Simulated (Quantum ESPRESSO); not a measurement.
# The valence band of HfO2 as photoemission sees it, part 2 of 2

What would valence photoemission of HfO2 look like, and what sets its shape?

Quantum ESPRESSO 7.5; DFT, PBE, plane waves, ultrasoft GBRV pseudopotentials, scalar-relativistic (the session's first sound run).

So far. Step 6 (With spin–orbit coupling: self-consistent run): The run ends at a pressure of -4.83 GPa. Step 9 (With spin–orbit coupling: bands): The path shows a direct gap of 3.78 eV (valence top at X, conduction bottom at X).

**10. A coarser DOS mesh: self-consistent run**

This step: DFT, PBE, plane waves, ultrasoft GBRV pseudopotentials, scalar-relativistic (Quantum ESPRESSO 7.5).

A coarser mesh is cheaper; this run shows what it does to the DOS.

File scf.in:

```
&control
  calculation = 'scf'
  prefix = 'pes'
  outdir = './tmp'
  pseudo_dir = './pp'
  tprnfor = .true.
  tstress = .true.
/
&system
  ibrav = 0
  nat = 3
  ntyp = 2
  ecutwfc = 40.0
  ecutrho = 200.0
  occupations = 'smearing'
  nbnd = 22
  smearing = 'fd'
  degauss = 0.00147
/
&electrons
  conv_thr = 1.8e-08
  mixing_beta = 0.5
  electron_maxstep = 120
/
ATOMIC_SPECIES
Hf 178.4900 hf_pbe_v1.uspp.F.UPF
O 15.9990 o_pbe_v1.2.uspp.F.UPF
CELL_PARAMETERS angstrom
 0.000000000 2.557500000 2.557500000
 2.557500000 0.000000000 2.557500000
 2.557500000 2.557500000 0.000000000
ATOMIC_POSITIONS crystal
Hf 0.000000000 0.000000000 0.000000000
O 0.750000000 0.750000000 0.750000000
O 0.250000000 0.250000000 0.250000000
K_POINTS automatic
10 10 10 0 0 0
```

Launch:

```bash
$ OMP_NUM_THREADS=1 mpirun -n 4 pw.x -nk 4 -in scf.in > scf.out
```

Elapsed: 6.8 s, on 4 MPI ranks of Intel Xeon Platinum 8259CL at 2.50GHz (Skylake/Cascade Lake), shared host; 26 s of CPU time.

Numbers from this step:

| Item | Value |
| --- | --- |
| free energy | -3048.0752 eV |
| Fermi energy | 14.02 eV |
| pressure | -5.022 GPa |
| gap on the k-mesh | 3.772 eV |

The run ends at a pressure of -5.02 GPa.

**11. A coarser DOS mesh: levels for the DOS**

File nscf.in:

```
&control
  calculation = 'nscf'
  prefix = 'pes'
  outdir = './tmp'
  pseudo_dir = './pp'
  verbosity = 'high'
/
&system
  ibrav = 0
  nat = 3
  ntyp = 2
  ecutwfc = 40.0
  ecutrho = 200.0
  occupations = 'smearing'
  nbnd = 22
  smearing = 'fd'
  degauss = 0.00147
/
&electrons
  conv_thr = 1.8e-08
  mixing_beta = 0.5
  electron_maxstep = 120
  diago_full_acc = .true.
/
ATOMIC_SPECIES
Hf 178.4900 hf_pbe_v1.uspp.F.UPF
O 15.9990 o_pbe_v1.2.uspp.F.UPF
CELL_PARAMETERS angstrom
 0.000000000 2.557500000 2.557500000
 2.557500000 0.000000000 2.557500000
 2.557500000 2.557500000 0.000000000
ATOMIC_POSITIONS crystal
Hf 0.000000000 0.000000000 0.000000000
O 0.750000000 0.750000000 0.750000000
O 0.250000000 0.250000000 0.250000000
K_POINTS automatic
8 8 8 0 0 0
```

Launch:

```bash
$ OMP_NUM_THREADS=1 mpirun -n 4 pw.x -nk 4 -in nscf.in > nscf.out
```

Run time: 3.1 s. Hardware: 4 MPI ranks; 12 s of CPU time.

Numbers from this step:

```
Fermi energy : 13.62 eV
```

**12. Projected DOS and spectra**

File projwfc.in:

```
&projwfc
  prefix = 'pes'
  outdir = './tmp'
  filpdos = 'pes'
  ngauss = 0
  degauss = 0.00735
  DeltaE = 0.05
  Emin = -14.38
  Emax = 25.62
/
```

Launch:

```bash
$ OMP_NUM_THREADS=1 mpirun -n 4 projwfc.x -nk 4 -in projwfc.in > projwfc.out
```

The job ended after 1.6 s (4 MPI ranks; 5.7 s of CPU time).

This step gave:

```
gap from the DOS mesh                          : 3.773 eV
share of occupied states in no projected shell : 0.0026 of the occupied states in the window
```

The DOS has structure finer than the step of the table below, so its rows give means over 1 eV, whole bins alone (the curve runs from -15.3 to 13.6 eV). Peaks (eV: height): total -4.7: 4.46, -1.2: 4.35, 4.5: 6.34, 6.9: 4.22; O 2p -4.7: 3, -4.2: 2.6, -2.1: 3.05, -1.2: 3.73; Hf 5d 4.5: 5.42, 5.0: 2.72, 6.9: 2.96, 8.2: 1.94; Hf 6p 7.0: 0.393, 10.6: 0.378, 11.0: 0.440, 12.1: 0.478; Hf 6s 9.7: 0.218, 12.4: 0.820, 12.8: 1.17, 13.4: 0.939.

The DOS by E, zero at the valence-band maximum; means over each step; values in states/eV/cell:

| E (eV) | total | O 2p | Hf 5d | Hf 6p | Hf 6s | O 2s |
| --- | --- | --- | --- | --- | --- | --- |
| -7 | 2.2e-4 | 1.4e-4 | 4.3e-5 | 0 | 3.1e-5 | 0 |
| -6 | 0.245 | 0.164 | 0.0424 | 0.00564 | 0.0312 | 0.00118 |
| -5 | 1.99 | 1.35 | 0.434 | 0.119 | 0.0733 | 0.0108 |
| -4 | 2.76 | 2.02 | 0.465 | 0.141 | 0.101 | 0.0265 |
| -3 | 1.62 | 1.26 | 0.179 | 0.0846 | 0.0518 | 0.0378 |
| -2 | 2.07 | 1.73 | 0.195 | 0.100 | 0.0121 | 0.0308 |
| -1 | 2.96 | 2.61 | 0.226 | 0.0789 | 0.00832 | 0.0203 |
| 0 | 0.350 | 0.338 | 0.00673 | 0.00141 | 1.3e-6 | 0.00235 |
| 1 | 0 | 0 | 0 | 0 | 0 | 0 |
| 2 | 0 | 0 | 0 | 0 | 0 | 0 |
| 3 | 2.5e-5 | 0 | 1.9e-5 | 0 | 2.0e-6 | 0 |
| 4 | 1.43 | 0.136 | 1.23 | 0.0102 | 0.0273 | 0.00800 |
| 5 | 2.56 | 0.192 | 2.31 | 0.0104 | 0.0152 | 0.00598 |
| 6 | 0.0784 | 0.00302 | 0.0269 | 0.00709 | 0.0213 | 0.0178 |
| 7 | 2.23 | 0.134 | 1.50 | 0.197 | 0.0384 | 0.316 |
| 8 | 1.99 | 0.380 | 1.38 | 0.0928 | 0.00790 | 0.0953 |
| 9 | 1.75 | 0.459 | 1.13 | 0.0633 | 0.0350 | 0.0318 |
| 10 | 0.890 | 0.220 | 0.332 | 0.162 | 0.0747 | 0.0493 |
| 11 | 0.571 | 0.0975 | 0.0882 | 0.222 | 0.0413 | 0.0380 |
| 12 | 0.804 | 0.0948 | 0.0416 | 0.223 | 0.276 | 0.0406 |
| 13 | 1.33 | 0.165 | 0.0390 | 0.219 | 0.698 | 0.0262 |

**13. Other settings: self-consistent run: mixing_beta = 0.2 and mixing_mode = "TF"**

This step: DFT, PBE, plane waves, ultrasoft GBRV pseudopotentials, scalar-relativistic; changed: mixing_beta = 0.2, mixing_mode = "TF" (Quantum ESPRESSO 7.5).

Some settings are changed to see whether the read-outs move.

scf.in, as its differences from that of step 10:

```diff
@@ -21,4 +21,6 @@
   conv_thr = 1.8e-08
-  mixing_beta = 0.5
+  mixing_beta = 0.2
   electron_maxstep = 120
+  mixing_mode = 'TF'
+  mixing_ndim = 8
 /
```

Launch:

```bash
$ OMP_NUM_THREADS=1 mpirun -n 4 pw.x -nk 4 -in scf.in > scf.out
```

Wall time 8.1 s (4 MPI ranks).

Numbers from this step:

```
Fermi energy : 14.02 eV
pressure     : -4.992 GPa
```

Against step 2 (now other mixing), the free energy stays within 0.05 meV an atom and the gap on the k-mesh stays at 3.77 eV. The two runs end at the same energy.

**14. Other settings: levels for the DOS: mixing_beta = 0.2 and mixing_mode = "TF"**

nscf.in, as its differences from that of step 11:

```diff
@@ -20,5 +20,7 @@
   conv_thr = 1.8e-08
-  mixing_beta = 0.5
+  mixing_beta = 0.2
   electron_maxstep = 120
+  mixing_mode = 'TF'
   diago_full_acc = .true.
+  mixing_ndim = 8
 /
@@ -36,2 +38,2 @@
 K_POINTS automatic
-8 8 8 0 0 0
+14 14 14 0 0 0
```

Launch:

```bash
$ OMP_NUM_THREADS=1 mpirun -n 4 pw.x -nk 4 -in nscf.in > nscf.out
```

Elapsed: 6.7 s, on 4 MPI ranks.

This step gave:

- Fermi energy: 13.90 eV

**15. Projected DOS and spectra: mixing_beta = 0.2 and mixing_mode = "TF"**

projwfc.in, as its differences from that of step 12:

```diff
@@ -7,4 +7,4 @@
   DeltaE = 0.05
-  Emin = -14.38
-  Emax = 25.62
+  Emin = -14.1
+  Emax = 25.9
 /
```

Launch:

```bash
$ OMP_NUM_THREADS=1 mpirun -n 4 projwfc.x -nk 4 -in projwfc.in > projwfc.out
```

It took 1.9 s on 4 MPI ranks; 6.8 s of CPU time.

This step gave:

| Item | Value |
| --- | --- |
| gap from the DOS mesh | 3.772 eV |
| share of occupied states in no projected shell | 0.0027 of the occupied states in the window |

Maxima picked by a test of local sharpness, so broad peaks and shoulders can be missing; peaks within 0.45 eV of a curve's cut are left out. Valence peaks, by row:

| photon energy (eV) | binding energy (eV) | height (% of the maximum within 13 eV) | main shell | its share (%) |
| --- | --- | --- | --- | --- |
| 21.2 | 4.375 | 80.84 | O 2p | 72.35 |
| 21.2 | 1.225 | 100 | O 2p | 87.43 |
| 40.8 | 4.275 | 73.61 | O 2p | 86.58 |
| 40.8 | 1.225 | 100 | O 2p | 94.09 |
| 1487 | 4.525 | 100 | Hf 5d | 81.51 |
| 1487 | 1.275 | 67.99 | Hf 5d | 65.62 |
| 5415 | 4.525 | 100 | Hf 5d | 83.98 |
| 5415 | 1.325 | 56.63 | Hf 5d | 81.15 |
| 9252 | 4.525 | 100 | Hf 5d | 75.95 |
| 9252 | 1.325 | 54.18 | Hf 5d | 76.71 |

Spectra as before, but with a recipe of its own (widths, and in some runs the light), which changes peak heights and what is resolved: Gaussian 0.45 eV, Lorentzian 0.05 eV plus 0.05 times the binding energy, linear light, analyser at 0°, Fermi edge at 77 K; some photon energies differ too.

The two runs compared:

| quantity | this run | base run | difference |
| --- | --- | --- | --- |
| gap from the DOS mesh (eV) | 3.772 | 3.773 | -0.00100 |

The gap from the DOS mesh moves by 0.00 eV at most against the base run, so this change doesn't matter for them.

**16. Other settings: self-consistent run**

This step: DFT, PBE, plane waves, ultrasoft GBRV pseudopotentials, scalar-relativistic; changed: smearing = "mv", degauss = 0.00735, mixing_beta = 0.1, mixing_mode = "TF" (Quantum ESPRESSO 7.5).

scf.in, as its differences from that of step 13:

```diff
@@ -16,4 +16,4 @@
   nbnd = 22
-  smearing = 'fd'
-  degauss = 0.00147
+  smearing = 'mv'
+  degauss = 0.00735
 /
@@ -21,3 +21,3 @@
   conv_thr = 1.8e-08
-  mixing_beta = 0.2
+  mixing_beta = 0.1
   electron_maxstep = 120
```

Launch:

```bash
$ OMP_NUM_THREADS=1 mpirun -n 4 pw.x -nk 4 -in scf.in > scf.out
```

Elapsed: 9.8 s, on 4 MPI ranks.

This step gave:

```
Fermi energy : 14.42 eV
pressure     : -5.017 GPa
```

Against step 13, the free energy stays within 0.05 meV an atom and the gap on the k-mesh stays at 3.77 eV.

**17. Other settings: levels for the DOS**

nscf.in, as its differences from that of step 14:

```diff
@@ -15,4 +15,4 @@
   nbnd = 22
-  smearing = 'fd'
-  degauss = 0.00147
+  smearing = 'mv'
+  degauss = 0.00735
 /
@@ -20,3 +20,3 @@
   conv_thr = 1.8e-08
-  mixing_beta = 0.2
+  mixing_beta = 0.1
   electron_maxstep = 120
```

Launch:

```bash
$ OMP_NUM_THREADS=1 mpirun -n 4 pw.x -nk 4 -in nscf.in > nscf.out
```

Run time: 6.7 s. Hardware: 4 MPI ranks.

Numbers from this step:

* Fermi energy: 14.30 eV

**18. Projected DOS and spectra**

projwfc.in, as its differences from that of step 15:

```diff
@@ -7,4 +7,4 @@
   DeltaE = 0.05
-  Emin = -14.1
-  Emax = 25.9
+  Emin = -13.7
+  Emax = 26.3
 /
```

Launch:

```bash
$ OMP_NUM_THREADS=1 mpirun -n 4 projwfc.x -nk 4 -in projwfc.in > projwfc.out
```

The job ended after 1.9 s (4 MPI ranks; 6.9 s of CPU time).

This step gave:

- gap from the DOS mesh: 3.773 eV
- share of occupied states in no projected shell: 0.003 of the occupied states in the window

This run's widths, added to any smearing of the DOS itself: Gaussian 0.6 eV, Lorentzian 0.1 eV plus 0.08 an eV of depth. Intensity against binding energy, zero at the valence-band maximum; values in % of the maximum within 13 eV:

| binding energy (eV) | 21.2 eV | 60 eV | 400 eV | 1486.7 eV | 5414.7 eV |
| --- | --- | --- | --- | --- | --- |
| -1.0 | 1.81 | 1.78 | 1.82 | 1.46 | 1.24 |
| -0.5 | 3.48 | 3.53 | 3.52 | 2.41 | 1.88 |
| 0.0 | 14.9 | 15.8 | 15.2 | 7.71 | 4.74 |
| 0.5 | 51.4 | 54.1 | 52.4 | 28.3 | 18.5 |
| 1.0 | 93.4 | 94.7 | 93.6 | 62.9 | 47.8 |
| 1.5 | 91.9 | 91.2 | 92.4 | 70.0 | 56.9 |
| 2.0 | 69.7 | 68.8 | 71.4 | 56.8 | 47.5 |
| 2.5 | 54.6 | 53.2 | 56.9 | 49.0 | 42.8 |
| 3.0 | 53.4 | 50.9 | 55.3 | 51.7 | 47.5 |
| 3.5 | 67.5 | 62.6 | 67.5 | 69.0 | 66.1 |
| 4.0 | 80.4 | 71.3 | 77.0 | 89.5 | 88.2 |
| 4.5 | 82.3 | 69.8 | 76.1 | 99.6 | 99.8 |
| 5.0 | 57.7 | 48.3 | 53.0 | 71.8 | 73.1 |
| 5.5 | 27.7 | 23.7 | 26.0 | 33.8 | 35.3 |
| 6.0 | 13.4 | 11.5 | 12.6 | 16.2 | 17.2 |
| 6.5 | 6.05 | 5.24 | 5.72 | 7.25 | 7.65 |
| 7.0 | 3.05 | 2.66 | 2.89 | 3.58 | 3.69 |
| 7.5 | 1.94 | 1.70 | 1.84 | 2.24 | 2.27 |
| 8.0 | 1.38 | 1.22 | 1.32 | 1.58 | 1.59 |
| 8.5 | 1.05 | 0.928 | 1.00 | 1.19 | 1.19 |
| 9.0 | 0.832 | 0.736 | 0.795 | 0.934 | 0.931 |
| 9.5 | 0.677 | 0.600 | 0.648 | 0.755 | 0.750 |
| 10.0 | 0.563 | 0.500 | 0.539 | 0.624 | 0.618 |
| 10.5 | 0.476 | 0.424 | 0.457 | 0.525 | 0.519 |
| 11.0 | 0.408 | 0.364 | 0.392 | 0.449 | 0.443 |
| 11.5 | - | 0.317 | 0.341 | 0.388 | 0.382 |
| 12.0 | - | 0.278 | 0.299 | 0.339 | 0.334 |
| 12.5 | - | 0.246 | 0.265 | 0.299 | 0.294 |
| 13.0 | - | 0.220 | 0.236 | 0.266 | 0.261 |
| 13.5 | - | 0.197 | 0.212 | 0.238 | 0.233 |
| 14.0 | - | 0.178 | 0.191 | 0.214 | 0.210 |
| 14.5 | - | 0.162 | 0.174 | 0.194 | 0.190 |
| 15.0 | - | 0.148 | 0.158 | 0.177 | 0.172 |

Spectra as before, but with a recipe of its own (widths, and in some runs the light), which changes peak heights and what is resolved: Gaussian 0.6 eV, Lorentzian 0.1 eV plus 0.08 times the binding energy, linear light, analyser at 54.7°, Fermi edge at 300 K; some photon energies differ too.

The gap from the DOS mesh moves by 0.00 eV at most against the base run, so this change doesn't matter for them.

**19. Summary of results**

```
least gap on the mesh and the path                           : 3.77 eV
strongest listed peak within 13 eV of the zero, at 1486.7 eV : 4.7 eV binding, mostly Hf 5d
strongest listed peak within 13 eV of the zero, at 21.2 eV   : 1.3 eV binding, mostly O 2p
Hf 5d centre of the filled part                              : -3.50 eV (1.5 states an atom)
PBE                                                          : gap 3.77 eV, highest Al Kα peak within 13 eV at 4.7 eV (Hf 5d)
spin–orbit                                                   : gap 3.78 eV, highest Al Kα peak within 13 eV at 4.6 eV (Hf 5d)
coarse-dos                                                   : gap 3.77 eV on a coarse mesh, an upper bound, highest Al Kα peak within 13 eV at 4.5 eV (Hf 5d)
other settings                                               : gap 3.77 eV, highest Al Kα peak within 13 eV at 4.5 eV (Hf 5d)
other settings #2                                            : gap 3.77 eV, highest Al Kα peak within 13 eV at 4.4 eV (Hf 5d)
```

In words: HfO2 is an insulator or semiconductor at the base level (gap 3.77 eV), and its valence spectrum changes with photon energy as the shells' cross sections do. At 21.2 eV the valence spectrum has its highest listed peaks within 10.8 eV at 1.3 eV (O 2p), 3.6 eV (O 2p), 4.2 eV (O 2p) and 4.7 eV (O 2p). At 1486.7 eV the valence spectrum has its highest listed peaks within 13 eV at 1.3 eV (Hf 5d), 2.0 eV (Hf 5d) and 4.7 eV (Hf 5d). The shell named is the one with most of the intensity, cross sections included, not always the one with most states there. With spin-orbit coupling on, the gap stays within 0.02 eV. With spin-orbit coupling on, the gap on the path stays within 0.02 eV. With coarser mesh for the DOS, the gap stays within 0.02 eV. At 21.2 eV the area is led by O 2p (79 %), at 5414.7 eV by Hf 5d (78 %). Kohn–Sham levels aren't quasiparticle energies, so peak positions are approximate. Each run has its own recipe for the spectra (widths, photon energies, in some runs the light), so peak heights and places can differ between runs for that reason too. Semilocal Kohn–Sham gaps are too small as a rule.

[Logs are printed without paths, hosts, clocks, repeated set-up lines and the standing remarks that a program may print on its own settings, such as how far it seeks lower states.]

[Hosts, paths, dates, database ids (printed as entryN), source tags and the programs' standing remarks are cut or masked in the printed files.]

[Maps of the electrostatic potential energy from the unnamed code leave out the sawtooth potential of an applied field or a dipole correction, so their vacuum need not be flat; work functions include it.]

[Peak lists hold at most the 14 tallest peaks of each spectrum; further lines can be left out.]
